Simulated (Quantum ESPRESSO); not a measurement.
# Angle-resolved view of monolayer T-CdI2, part 7 of 7

Wanted: the bands by layer, the work function or ionisation potential, and valence spectra of monolayer T-CdI2. Spin–orbit coupling is left out of the bands unless a step names it.

Quantum ESPRESSO 7.5; DFT, PBEsol, plane waves, ultrasoft GBRV pseudopotentials, scalar-relativistic.

So far. Step 2 (The crystal that the slab is cut from: self-consistent …): At this level the gap is 2.23 eV on the k-mesh of the self-consistent run, which can miss the band edges.

## Step 8: Bands by layer (continued)

A(k,E), middle over k along the path and E. Zero: valence-band maximum.

Ten even steps from '0' (0.00 eV⁻¹) to '9' (0.84 eV⁻¹), each cell a mean:
```
665555433369997433222222114666
000112344331112321111100121000
000000000110001222111111100000
000000000001110000000000000000
100111222100000121000000000001
333332211232223222332100013333
000000000000110000002333320000
000000000000000000000000000000
000000000000000000000000000000
000000000000000000000000000000
000000000112221100000100000000
222212222333333332222211111222
000111113210000122222222211000
111223320000000012111111222211
443321000000000000121100001244
000000112222222222101111111100
222333322111111122333322222222
110000000000000000000111111111
000000000000000000000000000000
000000000000000000000000000000
000000000000000000000000000000
000000000000000000000111111000
```
Columns: k along the path (Å⁻¹) from 0 to 2.31; rows upwards: E (eV) from -6.81 to 6.35.

Peaks of A(k,E) at the labelled points: for each region the eleven nearest the zero at most, each over 6 % of that point's highest, and the highest may be left out; weight and spread sum the levels within three half widths or 0.3 eV, so near peaks share levels. Peaks of the spectral function, the first 40 of 57 rows:

```
point  weight on  E (eV)  A (1/eV)  weight near the peak  rms spread of levels (eV)
    K      total   -3.73     2.194                     1                          0
    K      total   -2.33       4.6                     3                      0.171
    K      total   -1.99     2.821                     3                      0.171
    K      total   -0.49       4.3                     2                          0
    K      total    3.25     2.144                     1                          0
    K      total    6.31     4.252                     2                          0
    K        top   -3.73     0.495                 0.223                          0
    K        top   -2.33     1.363                 0.954                      0.177
    K        top   -1.97     0.992                 0.954                      0.177
    K        top   -0.49     1.423                 0.662                          0
    K        top    3.25     0.577                 0.269                          0
    K        top    6.31      1.07                 0.503                          0
    K     middle   -3.73     0.479                 0.221                          0
    K     middle   -2.33     0.687                 0.337                      0.087
    K     middle   -0.49     0.389                  0.18                          0
    K     middle    3.25     0.525                 0.245                          0
    K     middle    6.31     1.213                 0.571                          0
    Γ      total   -3.19     2.153                     1                          0
    Γ      total   -0.67     2.951                     3                      0.176
    Γ      total   -0.31     5.371                     5                      0.253
    Γ      total   -0.03     5.199                     4                      0.155
    Γ      total    2.85      2.19                     1                          0
    Γ      total    4.37     2.227                     1                          0
    Γ      total    6.13      5.58                     4                       0.17
    Γ        top   -3.19     0.526                 0.243                          0
    Γ        top   -0.67      0.91                 0.983                      0.171
    Γ        top   -0.31     1.855                 1.707                      0.245
    Γ        top   -0.03     1.859                 1.416                      0.155
    Γ        top    2.85     0.473                 0.214                          0
    Γ        top    4.37     0.595                  0.27                          0
    Γ        top    6.03     1.125                 0.808                      0.152
    Γ     middle   -3.19     0.586                 0.275                          0
    Γ     middle   -0.69     0.294                 0.225                      0.187
    Γ     middle   -0.31     0.317                 0.342                      0.282
    Γ     middle   -0.03     0.309                 0.226                      0.155
    Γ     middle    2.85     0.479                 0.222                          0
    Γ     middle    4.37     0.261                 0.116                          0
    Γ     middle    6.15     1.493                 0.734                      0.071
    M      total   -3.83     2.202                     1                          0
    M      total   -2.85     2.234                     1                          0
```

States with weight above 0.08 nearest the zero at K of the zone, within the window kept, -7.1 to 6.4 eV (levels that the program groups as degenerate share a row):

```
E (eV)  weight, total  weight, top  weight, middle
 -3.73           1.00         0.22            0.22
 -2.32           1.00         0.17            0.16
 -2.32           1.00         0.41            0.16
 -1.96           1.00         0.37            0.02
 -0.48           2.00         0.66            0.18
  3.25           1.00         0.27            0.24
  6.31           2.00         0.50            0.57
```

States with weight above 0.08 nearest the zero at Γ of the zone, within the window kept, -7.1 to 6.4 eV (levels that the program groups as degenerate share a row):

```
E (eV)  weight, total  weight, top  weight, middle
 -3.19           1.00         0.24            0.28
 -0.69           1.00         0.29            0.12
 -0.32           2.00         0.69            0.11
 -0.01           2.00         0.72            0.12
  2.86           1.00         0.21            0.22
  4.37           1.00         0.27            0.12
  5.75           1.00         0.16            0.02
  5.99           1.00         0.32            0.03
  6.16           2.00         0.33            0.69
```

States with weight above 0.08 nearest the zero at M of the zone, within the window kept, -7.1 to 6.4 eV (levels that the program groups as degenerate share a row):

```
E (eV)  weight, total  weight, top  weight, middle
 -7.04           1.00         0.06            0.60
 -3.82           1.00         0.24            0.21
 -2.85           1.00         0.31            0.12
 -1.42           1.00         0.31            0.14
 -1.40           1.00         0.32            0.10
 -0.35           1.00         0.30            0.11
 -0.15           1.00         0.40            0.03
  2.52           1.00         0.24            0.25
  5.10           1.00         0.29            0.11
```

## Step 9: What came out

- ionisation potential: 6.41 eV
- electron affinity (Kohn–Sham): 3.89 eV

**Reading.** The valence top of monolayer T-CdI2 lies 6.41 eV below the vacuum and the lowest empty level 3.89 eV. The gap on the path is indirect, from a point between Γ and M to M. The scalar-relativistic gap is 0.30 eV wider than in the crystal as given, the usual direction, since the bands that disperse along the stacking narrow in few sheets; relaxation of the sheet may add to it. The structure comes from a computed Materials Project entry, not from a measurement. The in-plane lattice is the parent's, not this functional's own, and band edges are sensitive to such strain. Spin–orbit coupling is left out, which matters for the heavy atoms here. The affinity uses the Kohn–Sham gap, which is too small, so the true affinity is lower and the true ionisation potential usually higher.

Wall times in the study that this comes from, which may hold more runs than are used here (CdI2, cutoff 544.2 eV), on shared hosts:

| program | run | level | atoms | k-mesh | hardware | wall time |
| --- | --- | --- | --- | --- | --- | --- |
| Quantum ESPRESSO's pw.x | SCF | PBEsol | 9 | 6×6×2 | 4 MPI ranks of Intel Xeon 6975P-C (Granite Rapids) | 49 s |
| Quantum ESPRESSO's pw.x | states at fixed density | PBEsol | 9 | 12×12×2 | 4 MPI ranks of Intel Xeon 6975P-C (Granite Rapids) | 1.8 min |
| Quantum ESPRESSO's projwfc.x | projections | PBEsol | 9 | 6×6×2 | 4 MPI ranks of Intel Xeon 6975P-C (Granite Rapids) | 3 s |
| Quantum ESPRESSO's pw.x | relaxation of atoms | PBEsol+D3(BJ) | 3 | 6×6×1 | 4 MPI ranks of Intel Xeon 6975P-C (Granite Rapids) | 78 s |
| Quantum ESPRESSO's pw.x | SCF | PBEsol | 3 | 6×6×1 | 4 MPI ranks of Intel Xeon 6975P-C (Granite Rapids) | 17 s |
| Quantum ESPRESSO's pp.x and average.x | post-processing | PBEsol | 3 | 6×6×1 | 1 thread of Intel Xeon 6975P-C (Granite Rapids) | 3.6 s |
| Quantum ESPRESSO's pw.x | bands at fixed density | PBEsol | 3 | – | 4 MPI ranks of Intel Xeon 6975P-C (Granite Rapids) | 27 s |

Each time is that of one step. Some steps read the files of earlier runs, which need not all be listed here.

[Logs are printed without paths, hosts, clocks, repeated set-up lines and the standing remarks that a program may print on its own settings, such as how far it seeks lower states.]

[Hosts, paths, dates, database ids (printed as entryN), source tags and the programs' standing remarks are cut or masked in the printed files.]

[Maps of the electrostatic potential energy from the unnamed code leave out the sawtooth potential of an applied field or a dipole correction, so their vacuum need not be flat; work functions include it.]
